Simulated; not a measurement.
# CdS (F-43m): Na_i (void), q = 0

Aim: the structure, spin and electronic states of Na_i (void) in CdS (F-43m) with charge 0. The model is a cell of 54 host atoms with 1 Na put in.

Calculated with an electronic-structure code; plane-wave PAW DFT, r2SCAN; relaxation and single points of a defect supercell.

## Step 1: Set-up

The cell holds 55 atoms: 27 Cd, 27 S and 1 Na. Its edges and angles: a = 12.471 Å, b = 12.471 Å, c = 12.471 Å, α = 60.0°, β = 60.0°, γ = 60.0°. It derives from CdS (space group F-43m). Nearest the centre at fractional (0.083, 0.750, 0.750): Na55 at 0.00 Å, Cd17 at 2.55 Å, Cd13 at 2.55 Å, Cd5 at 2.55 Å, Cd35 at 2.55 Å, S52 at 2.94 Å, S48 at 2.94 Å, S54 at 2.94 Å.

Coordinates:

```xyz
55
Lattice="0.0000 8.8180 8.8180 8.8180 0.0000 8.8180 8.8180 8.8180 0.0000" Properties=species:S:1:pos:R:3 pbc="T T T"
Cd    0.0000    0.0000    0.0000
S     4.4090    4.4090    4.4090
Cd    2.9393    2.9393    0.0000
S     7.3484    7.3484    4.4090
Cd    5.8787    5.8787    0.0000
S    10.2877   10.2877    4.4090
Cd    2.9393    0.0000    2.9393
S     7.3484    4.4090    7.3484
Cd    5.8787    2.9393    2.9393
S    10.2877    7.3484    7.3484
Cd    8.8180    5.8787    2.9393
S    13.2270   10.2877    7.3484
Cd    5.8787    0.0000    5.8787
S    10.2877    4.4090   10.2877
Cd    8.8180    2.9393    5.8787
S    13.2270    7.3484   10.2877
Cd   11.7574    5.8787    5.8787
S    16.1664   10.2877   10.2877
Cd    0.0000    2.9393    2.9393
S     4.4090    7.3484    7.3484
Cd    2.9393    5.8787    2.9393
S     7.3484   10.2877    7.3484
Cd    5.8787    8.8180    2.9393
S    10.2877   13.2270    7.3484
Cd    2.9393    2.9393    5.8787
S     7.3484    7.3484   10.2877
Cd    5.8787    5.8787    5.8787
S    10.2877   10.2877   10.2877
Cd    8.8180    8.8180    5.8787
S    13.2270   13.2270   10.2877
Cd    5.8787    2.9393    8.8180
S    10.2877    7.3484   13.2270
Cd    8.8180    5.8787    8.8180
S    13.2270   10.2877   13.2270
Cd   11.7574    8.8180    8.8180
S    16.1664   13.2270   13.2270
Cd    0.0000    5.8787    5.8787
S     4.4090   10.2877   10.2877
Cd    2.9393    8.8180    5.8787
S     7.3484   13.2270   10.2877
Cd    5.8787   11.7574    5.8787
S    10.2877   16.1664   10.2877
Cd    2.9393    5.8787    8.8180
S     7.3484   10.2877   13.2270
Cd    5.8787    8.8180    8.8180
S    10.2877   13.2270   13.2270
Cd    8.8180   11.7574    8.8180
S    13.2270   16.1664   13.2270
Cd    5.8787    5.8787   11.7574
S    10.2877   10.2877   16.1664
Cd    8.8180    8.8180   11.7574
S    13.2270   13.2270   16.1664
Cd   11.7574   11.7574   11.7574
S    16.1664   16.1664   16.1664
Na   13.2270    7.3484    7.3484
```

Screening for the image-charge correction: ε∞ = 6.49, ε0 = 10.34, computed on the host (DFPT, PBEsol, on the r2SCAN cell), and a cell off the functional's own equilibrium shifts the ionic part.

The cell's shortest repeat is 12.5 Å.

The run is spin-polarised, with the moment locked to 1 μB.

## Step 2: Geometry, r2SCAN

Each atom starts 0.05 Å or so off its site in a random direction: a symmetric start keeps its symmetry, and would miss off-centre moves and Jahn–Teller distortions. Forces are taken at one point at (¼, ¼, ¼). The electron count is odd, so at least one spin is unpaired; this run locks the moment at 1 μB.

The input, q0_M1.relax/input.yaml:

```yaml
crystal:
  lattice:
    - [0.0, 2.93934313, 2.93934313]
    - [2.93934313, 0.0, 2.93934313]
    - [2.93934313, 2.93934313, 0.0]
  atoms:
    - { symbol: Cd, position: [0.0, 0.0, 0.0] }
    - { symbol: S, position: [0.75, 0.75, 0.75] }
  supercell: [3, 3, 3]
  defects: [{ interstitial: { symbol: Na, position: [0.083333, 0.75, 0.75] } }]
basis:
  ecutwfc: 500
  xc_grid: 2
hamiltonian:
  xc: r2scan
  pseudopotentials: { kind: paw, paw: { folder: soft_1 } }
kpoints:
  mp_grid: { grid: [1, 1, 1], shift: [0.25, 0.25, 0.25] }
magnetization:
  spin_polarized: true
  initial_magnetization: 1
  spin_locking: { lock_magnetization: hard }
scf:
  occupations: { method: fixed }
  max_iter: 100
output:
  forces: true
  charged_corrections: { epsilon: 6.49, static_epsilon: 10.34 }
relax:
  f_tol: 0.02
  max_steps: 80
  random_displacement: { amplitude: 0.05, seed: 4784 }
checkpoint:
  write: "../q0_M1.relax.run"
  compress: false
  write_wavefunctions: true
  write_every: 100000
```

Run with:

```sh
dft run input.yaml --threads 4 --pin off --max-ram 15073MiB --backend cpu --events-out ev --progress --plain --runs-dir out
```

Numbers of over 12 decimals in the logs are rounded to 6 here.

Log:

```text
[... repeated set-up lines and file paths are left out, and long positions are rounded to six places ...]
Warning: This run holds its total moment fixed (magnetization.spin_locking.lock_magnetization: hard) and mixes its density by anderson or broyden (scf.mixing.algorithm, typed or taken by auto). [...]
Engine: dft, aarch64-unknown-linux-gnu
Pseudopotentials: kind: paw
Pseudopotential: Cd, paw, valence charge 20, recommended cutoff 500 eV (meta_gga), soft_1/Cd.paw
Pseudopotential: S, paw, valence charge 6, recommended cutoff 500 eV (meta_gga), soft_1/S.paw
Pseudopotential: Na, paw, valence charge 9, recommended cutoff 500 eV (meta_gga), soft_1/Na.paw
Functional definition: r2SCAN
  parameter k0 = 0.174
  parameter k1 = 0.065
  parameter a1 = 4.9479
  exchange = r2scan_x(k0 = k0, k1 = k1, a1 = a1)
  correlation = r2scan_c
Crystal: 55 atoms, lattice volume = 1371.338 Å³
Basis set: ecut = 500 eV, 34717 PW (Γ), exchange–correlation on 192×192×192 points (8 copies of the dense FFT grid, shifted against one another)
Bands: 428, of which v1, the nominal top of the filled ones, is band 356 counted from 1 (355 counted from 0)
Symmetry: 1 space group operations
k-points: 1
Non-local potential: Cd, projectors of the file, l = 0: 3, l = 1: 2, l = 2: 2, l = 3: 1
Non-local potential: S, projectors of the file, l = 0: 2, l = 1: 2, l = 2: 1
Non-local potential: Na, projectors of the file, l = 0: 3, l = 1: 2, l = 2: 1
PAW form: soft (Blöchl's): semilocal exchange-correlation on the pseudo side does not see the compensation charge
PAW frozen core: Cd, regenerated for the run's functional (the file was generated under x = pbe(κ = 0.804, μ = 0.219515), c = pbe(β = 0.066725))
PAW frozen core: S, regenerated for the run's functional (the file was generated under x = pbe(κ = 0.804, μ = 0.219515), c = pbe(β = 0.066725))
PAW frozen core: Na, regenerated for the run's functional (the file was generated under x = pbe(κ = 0.804, μ = 0.219515), c = pbe(β = 0.066725))
PAW one-centre angular grid: Cd, 590 points (default); XC on 160 Gauss nodes
PAW one-centre angular grid: S, 302 points (default); XC on 160 Gauss nodes
PAW one-centre angular grid: Na, 302 points (default); XC on 317 of its mesh's 2451 points in the sphere
Initial density: superposition of atomic densities (chi_scale 0.1, normalization cell, long waves kept (reshape's long-wave potential 0.17 eV rms))
Starting moments: Σ|m| = 1 μB on 55 of 55 sites
Initial wavefunctions: pseudopotential atomic-orbital guess
Functional: x = r2scan, c = r2scan; τ floored in thin density (d = 2e-4 eV/Å³)
iter 1 solved again at ethr=1.93e-3 eV; its pass at ethr=3.10e-3 eV (dr2=1.37e1 eV) is discarded
SCF iter   1: F=—  HF=-249229.046808 eV  |F-HF|=—  |Δ(HF+E_count)|=         —  Δρ=1.66e-2 (↑1.56e-2 ↓1.66e-2)  dr2=1.38e1  dr2_τ=1.18e-1  dr2_m=7.94e-3  M=1.000 μB ∫|m|=1.000 μB  β_m=1.20  ethr=1.93e-3  ⟨swp⟩=1.0  Hψ=3420  notcnv=0  defer=128
preconditioner: auto → Resta (q_TF=auto, 2.445 Å⁻¹)  ε∞=4.2  [insulator: Δε(μ)=1.106 eV  Ē_g=12.348 eV  n_scr=330 (ndim 8)  ℏωp=22.1 eV  f_vac=0.077  ε∞_Penn≈4.2]
spin=Collinear: Resta preconditioning applied to the charge; magnetization (m = ρ↑ − ρ↓) channel mixes plain (no charge-response kernel on spin).
SCF iter   2: F=—  HF=-249228.164009 eV  |F-HF|=—  |Δ(HF+E_count)|=   8.83e-1  Δρ=1.10e-2 (↑1.10e-2 ↓1.10e-2)  dr2=6.49e0  dr2_τ=8.66e-2  dr2_m=1.51e-4  M=1.000 μB ∫|m|=1.028 μB  β_m=1.20  ethr=1.93e-3  ⟨swp⟩=2.0  Hψ=737  notcnv=0  defer=137  κ⁻¹=1.0e0(r=1)
SCF iter   3: F=—  HF=-249228.243599 eV  |F-HF|=—  |Δ(HF+E_count)|=   7.96e-2  Δρ=4.29e-3 (↑4.29e-3 ↓4.16e-3)  dr2=8.26e-1  dr2_τ=6.01e-3  dr2_m=6.53e-4  M=1.000 μB ∫|m|=1.054 μB  β_m=1.20  ethr=9.13e-4  ⟨swp⟩=3.0  Hψ=1345  notcnv=0  defer=141  κ⁻¹=4.6e-2(r=2)
SCF iter   4: F=—  HF=-249228.303605 eV  |F-HF|=—  |Δ(HF+E_count)|=   6.00e-2  Δρ=2.47e-3 (↑2.41e-3 ↓2.47e-3)  dr2=2.78e-1  dr2_τ=1.45e-3  dr2_m=1.22e-4  M=1.000 μB ∫|m|=1.060 μB  β_m=1.20  ethr=1.16e-4  ⟨swp⟩=2.0  Hψ=925  notcnv=0  defer=141  κ⁻¹=1.7e-2(r=3)
SCF iter   5: F=—  HF=-249228.337796 eV  |F-HF|=—  |Δ(HF+E_count)|=   3.42e-2  Δρ=7.86e-4 (↑7.86e-4 ↓7.76e-4)  dr2=3.42e-2  dr2_τ=1.87e-4  dr2_m=1.38e-4  M=1.000 μB ∫|m|=1.058 μB  β_m=1.20  ethr=3.90e-5  ⟨swp⟩=2.0  Hψ=1227  notcnv=0  defer=141  κ⁻¹=1.0e-3(r=4)
SCF iter   6: F=—  HF=-249228.343625 eV  |F-HF|=—  |Δ(HF+E_count)|=   5.83e-3  Δρ=3.98e-4 (↑3.98e-4 ↓3.81e-4)  dr2=6.61e-3  dr2_τ=8.91e-5  dr2_m=1.87e-4  M=1.000 μB ∫|m|=1.056 μB  β_m=1.20  ethr=4.81e-6  ⟨swp⟩=2.0  Hψ=1227  notcnv=0  defer=141  κ⁻¹=5.6e-4(r=5)
SCF iter   7: F=—  HF=-249228.345270 eV  |F-HF|=—  |Δ(HF+E_count)|=   1.65e-3  Δρ=2.19e-4 (↑2.17e-4 ↓2.19e-4)  dr2=1.89e-3  dr2_τ=3.48e-5  dr2_m=4.71e-6  M=1.000 μB ∫|m|=1.059 μB  β_m=1.20  ethr=9.30e-7  ⟨swp⟩=2.5  Hψ=1206  notcnv=0  defer=141  κ⁻¹=5.2e-5(r=6)
SCF iter   8: F=—  HF=-249228.346452 eV  |F-HF|=—  |Δ(HF+E_count)|=   1.18e-3  Δρ=1.04e-4 (↑8.85e-5 ↓1.04e-4)  dr2=4.05e-4  dr2_τ=4.20e-6  dr2_m=5.90e-6  M=1.000 μB ∫|m|=1.058 μB  β_m=1.20  ethr=2.66e-7  ⟨swp⟩=2.0  Hψ=1225  notcnv=0  defer=141  κ⁻¹=2.2e-5(r=7)
SCF iter   9: F=—  HF=-249228.346595 eV  |F-HF|=—  |Δ(HF+E_count)|=   1.42e-4  Δρ=3.45e-5 (↑3.12e-5 ↓3.45e-5)  dr2=4.27e-5  dr2_τ=8.34e-7  dr2_m=4.70e-7  M=1.000 μB ∫|m|=1.056 μB  β_m=1.20  ethr=5.70e-8  ⟨swp⟩=2.0  Hψ=1186  notcnv=0  defer=141  κ⁻¹=5.6e-6(r=8)
SCF iter  10: F=—  HF=-249228.346610 eV  |F-HF|=—  |Δ(HF+E_count)|=   1.50e-5  Δρ=2.28e-5 (↑2.28e-5 ↓2.21e-5)  dr2=1.48e-5  dr2_τ=4.36e-7  dr2_m=6.69e-8  M=1.000 μB ∫|m|=1.056 μB  β_m=1.20  ethr=1.41e-9  ⟨swp⟩=4.0  Hψ=2114  notcnv=0  κ⁻¹=1.5e-6(r=8)
SCF iter  11: F=-249228.346626 eV  HF=-249228.346625 eV  |F-HF|=8.78e-7  |Δ(HF+E_count)|=   1.57e-5  Δρ=9.17e-6 (↑9.11e-6 ↓9.17e-6)  dr2=2.28e-6  dr2_τ=6.40e-8  dr2_m=5.45e-8  M=1.000 μB ∫|m|=1.056 μB  ethr=1.41e-9  ⟨swp⟩=3.5  Hψ=2191  notcnv=0
SCF 1 converged in 11 iterations: F = -249228.346626 eV  dr2 = 2.28e-6
  greatest PAW one-centre occupation: 1.002 electrons in one spin orbital (limit 2), on the Na atom at site 54 (counted from 0), in its partial waves of l = 0
relax step   1: F+E_penalty+E_count = -249228.34662613 eV  Δ(F+E_penalty+E_count) = +0.000e0 eV  max|allowed force component| = 1.383e0 eV/Å  Δτ_max = 0.0000 Å  (11 SCF iters, dr2 threshold 1.00e-5 eV, accepted)
[... the SCF cycles and remarks between the steps are left out from here to the last step ...]
relax step   2: F+E_penalty+E_count = -249229.69062881 eV  Δ(F+E_penalty+E_count) = -1.344e0 eV  max|allowed force component| = 4.992e-1 eV/Å  Δτ_max = 0.1936 Å  (8 SCF iters, dr2 threshold 1.00e-4 eV, accepted)
relax step   3: F+E_penalty+E_count = -249229.84727610 eV  Δ(F+E_penalty+E_count) = -1.566e-1 eV  max|allowed force component| = 5.489e-2 eV/Å  Δτ_max = 0.1087 Å  (8 SCF iters, dr2 threshold 1.56e-5 eV, accepted)
relax step   4: F+E_penalty+E_count = -249229.84614743 eV  Δ(F+E_penalty+E_count) = +1.129e-3 eV  max|allowed force component| = 6.318e-2 eV/Å  Δτ_max = 0.0171 Å  (10 SCF iters, rejected (line search))
SCF iter   1: F=—  HF=-249229.785388 eV  |F-HF|=—  |Δ(HF+E_count)|=         —  Δρ=3.23e-4 (↑3.17e-4 ↓3.23e-4)  dr2=3.71e-3  dr2_τ=2.94e-2  dr2_m=2.16e-6  M=1.000 μB ∫|m|=1.055 μB  β_m=1.20  ethr=5.59e-6  ⟨swp⟩=5.0  Hψ=2112  notcnv=0  defer=141
SCF iter   2: F=—  HF=-249229.850013 eV  |F-HF|=—  |Δ(HF+E_count)|=   6.46e-2  Δρ=1.85e-4 (↑1.85e-4 ↓1.85e-4)  dr2=7.90e-4  dr2_τ=2.96e-5  dr2_m=9.19e-8  M=1.000 μB ∫|m|=1.055 μB  β_m=1.20  ethr=5.21e-7  ⟨swp⟩=3.0  Hψ=1826  notcnv=0  defer=141  κ⁻¹=1.0e0(r=1)
SCF iter   3: F=—  HF=-249229.850107 eV  |F-HF|=—  |Δ(HF+E_count)|=   9.43e-5  Δρ=1.36e-4 (↑1.35e-4 ↓1.36e-4)  dr2=4.36e-4  dr2_τ=1.37e-5  dr2_m=4.38e-9  M=1.000 μB ∫|m|=1.055 μB  β_m=1.20  ethr=1.11e-7  ⟨swp⟩=1.0  Hψ=728  notcnv=0  defer=141  κ⁻¹=2.1e-3(r=2)
SCF iter   4: F=—  HF=-249229.850252 eV  |F-HF|=—  |Δ(HF+E_count)|=   1.45e-4  Δρ=2.80e-5 (↑2.75e-5 ↓2.80e-5)  dr2=5.62e-5  dr2_τ=2.93e-7  dr2_m=1.68e-8  M=1.000 μB ∫|m|=1.055 μB  β_m=1.20  ethr=6.14e-8  ⟨swp⟩=2.0  Hψ=1435  notcnv=0  defer=128  κ⁻¹=1.1e-4(r=3)
SCF iter   5: F=—  HF=-249229.849625 eV  |F-HF|=—  |Δ(HF+E_count)|=   6.28e-4  Δρ=1.22e-5 (↑1.22e-5 ↓1.18e-5)  dr2=1.44e-5  dr2_τ=7.56e-8  dr2_m=2.10e-8  M=1.000 μB ∫|m|=1.055 μB  β_m=1.20  ethr=7.90e-9  ⟨swp⟩=2.0  Hψ=996  notcnv=0  defer=128  κ⁻¹=6.6e-5(r=4)
SCF iter   6: F=—  HF=-249229.849625 eV  |F-HF|=—  |Δ(HF+E_count)|=   7.42e-7  Δρ=8.29e-6 (↑8.29e-6 ↓7.67e-6)  dr2=1.52e-6  dr2_τ=2.89e-8  dr2_m=1.03e-8  M=1.000 μB ∫|m|=1.055 μB  β_m=1.20  ethr=2.02e-9  ⟨swp⟩=2.0  Hψ=1215  notcnv=0  defer=128  κ⁻¹=9.2e-6(r=5)
SCF iter   7: F=—  HF=-249229.849626 eV  |F-HF|=—  |Δ(HF+E_count)|=   8.48e-7  Δρ=4.66e-6 (↑3.96e-6 ↓4.66e-6)  dr2=5.15e-7  dr2_τ=1.08e-8  dr2_m=1.05e-8  M=1.000 μB ∫|m|=1.055 μB  β_m=1.20  ethr=2.14e-10  ⟨swp⟩=2.0  Hψ=1318  notcnv=0  defer=128  κ⁻¹=6.6e-6(r=6)
SCF iter   8: F=—  HF=-249229.849627 eV  |F-HF|=—  |Δ(HF+E_count)|=   3.45e-7  Δρ=1.13e-6 (↑1.13e-6 ↓1.09e-6)  dr2=7.17e-8  dr2_τ=6.34e-10  dr2_m=7.42e-10  M=1.000 μB ∫|m|=1.055 μB  β_m=1.20  ethr=1.41e-11  ⟨swp⟩=2.0  Hψ=3007  notcnv=0  κ⁻¹=8.5e-7(r=7)
SCF iter   9: F=-249229.849627 eV  HF=-249229.849627 eV  |F-HF|=5.88e-9  |Δ(HF+E_count)|=   2.29e-8  Δρ=6.67e-7 (↑6.66e-7 ↓6.67e-7)  dr2=2.16e-8  dr2_τ=2.64e-10  dr2_m=2.63e-10  M=1.000 μB ∫|m|=1.055 μB  ethr=1.01e-11  ⟨swp⟩=3.0  Hψ=2008  notcnv=0
SCF 5 converged in 9 iterations: F = -249229.849627 eV  dr2 = 2.16e-8
relax step   5: F+E_penalty+E_count = -249229.84962661 eV  Δ(F+E_penalty+E_count) = -2.351e-3 eV  max|allowed force component| = 3.677e-3 eV/Å  Δτ_max = 0.0082 Å  (9 SCF iters, accepted)
NSCF: frozen V_eff on 1 k-points
the band table was solved once a step of the walk had ended and its energy, with any forces and stress, was formed, with the checks that follow a solve (3478 applications of the Hamiltonian). They found nothing against the state; [...]
iter 1 solved again at ethr=3.09e-12 eV; its pass at ethr=3.10e-3 eV (dr2=2.19e-8 eV) is discarded
SCF iter   1: F=—  HF=-249229.849627 eV  |F-HF|=—  |Δ(HF+E_count)|=         —  Δρ=6.67e-7 (↑6.66e-7 ↓6.67e-7)  dr2=2.16e-8  dr2_τ=2.64e-10  dr2_m=2.62e-10  M=1.000 μB ∫|m|=1.055 μB  β_m=1.20  ethr=3.09e-12  ⟨swp⟩=2.0  Hψ=2746  notcnv=0
SCF iter   2: F=-249229.849627 eV  HF=-249229.849627 eV  |F-HF|=7.71e-9  |Δ(HF+E_count)|=   9.37e-9  Δρ=5.05e-7 (↑5.05e-7 ↓4.95e-7)  dr2=1.30e-8  dr2_τ=9.99e-11  dr2_m=2.56e-11  M=1.000 μB ∫|m|=1.055 μB  ethr=3.03e-12  ⟨swp⟩=2.5  Hψ=1576  notcnv=0
SCF 6 converged in 2 iterations: F = -249229.849627 eV  dr2 = 1.30e-8
NSCF: frozen V_eff on 1 k-points
the band table was solved once a step of the walk had ended and its energy, with any forces and stress, was formed, with the checks that follow a solve (2396 applications of the Hamiltonian). They found nothing against the state; [...]
SCF converged after 2 iterations
Stability not checked: this state was not tested for a lower state beside it, because the mixer in use, unlike msr1, does not test its closes by its own steps (another_mixer; see scf.mixing.algorithm and scf.lower_state_search)
Magnetization: 1.0000 μB (356.0000 up, 355.0000 down)
Absolute magnetization: 1.0652 μB (∫|ρ↑−ρ↓|, with the PAW one-centre terms)
Spin contamination: 0.0002 ħ² per cell (⟨S²⟩ above its minimum at these occupations)
Per-site moments (μB) at R_I (Å): [(0.00558176, 1.049312), (0.010625, 1.041778), (0.0056639, 1.047367), [... 52 left out ...]
Free energy (F): -249229.849627 eV
Harris-Foulkes:  -249229.849627 eV  (|F-HF|=7.71e-9)
Internal energy: -249229.849627 eV  (E = F + TS)
E sigma→0 (E₀):  -249229.849627 eV
Fermi energy:    8.362519 (↑ 8.362519, ↓ 6.404772) eV
--- Per-component energies (eV) ---
  E_band       = -14708.297793
  E_kinetic    = 14859.729437
  E_local      = -111009.052711  (includes V_loc(G=0)·N_el)
  E_nonlocal   = 4488.998796
  E_hartree    = 50384.307330
  E_xc         = -6314.187055
  E_vxc        = -8305.703153  (∫ρ·V_xc dr)
  E_paw        = -128249.283725  (= ΣΔE_a)
  E_vpaw       = -16030.447367  (= ΣTr[D̂ρ^β])
  E_aug_tail   = 0.000330  (compensation charges beyond the density's cutoff)
  E_vtau       = 519.561771  (kinetic-family band-sum trace: ∫τ·v_τ [+ j·A + Jᵃ·Aᵃ] dr)
  E_ewald      = -73372.123413
  E_core_change = -18.238617  (= ΣΔE_core)
  E_smearing   = -0.000000  (= −TS)
  E_closure    = -0.000000  (closes the sum)
  Σ components = -249229.849627   (vs F -249229.849627, Δ=0.00e0)
--- Forces (eV/Å), atoms counted from 1 ---
  atom   1  Cd    -0.00286816    -0.00127889    -0.00005704
  atom   2  S      0.00153025    -0.00033475    -0.00037719
  [... 2 atoms left out ...]
  atom   5  Cd    -0.00054284    -0.00337757     0.00258750
  [... 4 atoms left out ...]
  atom  10  S      0.00283480     0.00215117     0.00027412
  [... 1 atom left out ...]
  atom  12  S      0.00034241     0.00050304    -0.00079198
  atom  13  Cd     0.00053309     0.00027641     0.00208509
  [... 3 atoms left out ...]
  atom  17  Cd    -0.00073248     0.00043688    -0.00371590
  [... 17 atoms left out ...]
  atom  35  Cd    -0.00218420     0.00218382     0.00123774
  [... 12 atoms left out ...]
  atom  48  S     -0.00025290    -0.00094098     0.00347296
  [... 3 atoms left out ...]
  atom  52  S      0.00088635    -0.00025114    -0.00018501
  [... 1 atom left out ...]
  atom  54  S     -0.00069504    -0.00141887    -0.00033877
  atom  55  Na    -0.00228822    -0.00298978     0.00071332
  max |Σ_I F_I| component: 2.93e-3 eV/Å
--- Band table (eV) ---
  k-point 0 ↑: bands = ["-97.8858", "-97.8775", "-97.8770", "-97.8766", [... 420 left out ...] "14.0665", "14.1147", "14.1536", "14.1910"]
  k-point 0 ↓: bands = ["-97.8849", "-97.8766", "-97.8761", "-97.8757", [... 420 left out ...] "14.0924", "14.1479", "14.1788", "14.2141"]
--- Relaxed structure (5 steps of the walk, 4 accepted, 0 SCFs on fresh bases) ---
  F+E_penalty+E_count = -249229.84962661 eV   max|allowed force component| = 3.677e-3 eV/Å
  atoms:
    - { symbol: Cd, position: [-0.001077, -0.000898, -0.000820] }
    - { symbol: S, position: [0.250931, 0.249798, 0.249144] }
    [... 2 atoms left out ...]
    - { symbol: Cd, position: [-0.010448, 0.026694, 0.657868] }
    [... 4 atoms left out ...]
    - { symbol: S, position: [0.245376, 0.587726, 0.586743] }
    [... 1 atom left out ...]
    - { symbol: S, position: [0.245094, 0.587407, 0.912735] }
    - { symbol: Cd, position: [-0.010425, 0.657430, 0.026696] }
    [... 3 atoms left out ...]
    - { symbol: Cd, position: [-0.009938, 0.658260, 0.657251] }
    [... 17 atoms left out ...]
    - { symbol: Cd, position: [0.358529, 0.657895, 0.657179] }
    [... 12 atoms left out ...]
    - { symbol: S, position: [0.919606, 0.587561, 0.912834] }
    [... 3 atoms left out ...]
    - { symbol: S, position: [0.919608, 0.913504, 0.587127] }
    [... 1 atom left out ...]
    - { symbol: S, position: [0.919296, 0.913057, 0.913223] }
    - { symbol: Na, position: [0.082088, 0.750284, 0.750269] }
```

It took 11 min on 4 threads of Arm Neoverse V1, shared host; peak memory 8.3 GiB.

Relaxation path:

| step | energy less that of the first step (eV) | largest force component (eV/Å) |
| --- | --- | --- |
| 1 | 0.0000 | 1.3835 |
| 2 | -1.3440 | 0.4992 |
| 3 | -1.5006 | 0.0549 |
| 4 | -1.4995 | 0.0632 |
| 5 | -1.5030 | 0.0037 |

Relaxation step 4 was tried and not accepted.

The atoms that moved most (Å, from the sites as typed, ahead of the random displacement, the mean shift of all atoms taken out):

| atom | dx | dy | dz | length |
| --- | --- | --- | --- | --- |
| Cd17 | -0.159 | -0.160 | -0.156 | 0.274 |
| Cd13 | 0.152 | 0.154 | -0.168 | 0.274 |
| Cd5 | 0.156 | -0.159 | 0.149 | 0.268 |
| Cd35 | -0.163 | 0.149 | 0.151 | 0.267 |
| S44 | 0.095 | 0.096 | -0.085 | 0.160 |
| S46 | -0.088 | -0.089 | -0.094 | 0.156 |
| S40 | 0.094 | -0.081 | 0.092 | 0.155 |
| S28 | -0.081 | 0.092 | 0.092 | 0.154 |

The largest force component ends at 0.0037 eV/Å, within the tolerance of 0.02 eV/Å. The energy fell by 1.50 eV, counted from the randomly displaced start.

Neighbours of Na55 at the end:

| atom | distance (Å) |
| --- | --- |
| Cd5 | 2.814 |
| Cd13 | 2.815 |
| Cd35 | 2.815 |
| Cd17 | 2.821 |
| S48 | 2.868 |
| S12 | 2.870 |
| S52 | 2.871 |
| S54 | 2.872 |
| S16 | 2.875 |
| S10 | 2.875 |

(Part 1 of 2 ends here.)

[Logs are printed without paths, hosts, clocks, repeated set-up lines and the standing remarks that a program may print on its own settings, such as how far it seeks lower states.]

[Hosts, paths, dates, database ids (printed as entryN), source tags and the programs' standing remarks are cut or masked in the printed files.]

[A defect's name tells the site on which it was built; relaxed atoms can leave that site.]

[For some hosts the program warned that the k-mesh of the response run may be too coarse for force constants and the static dielectric constant; such warnings are not shown here.]
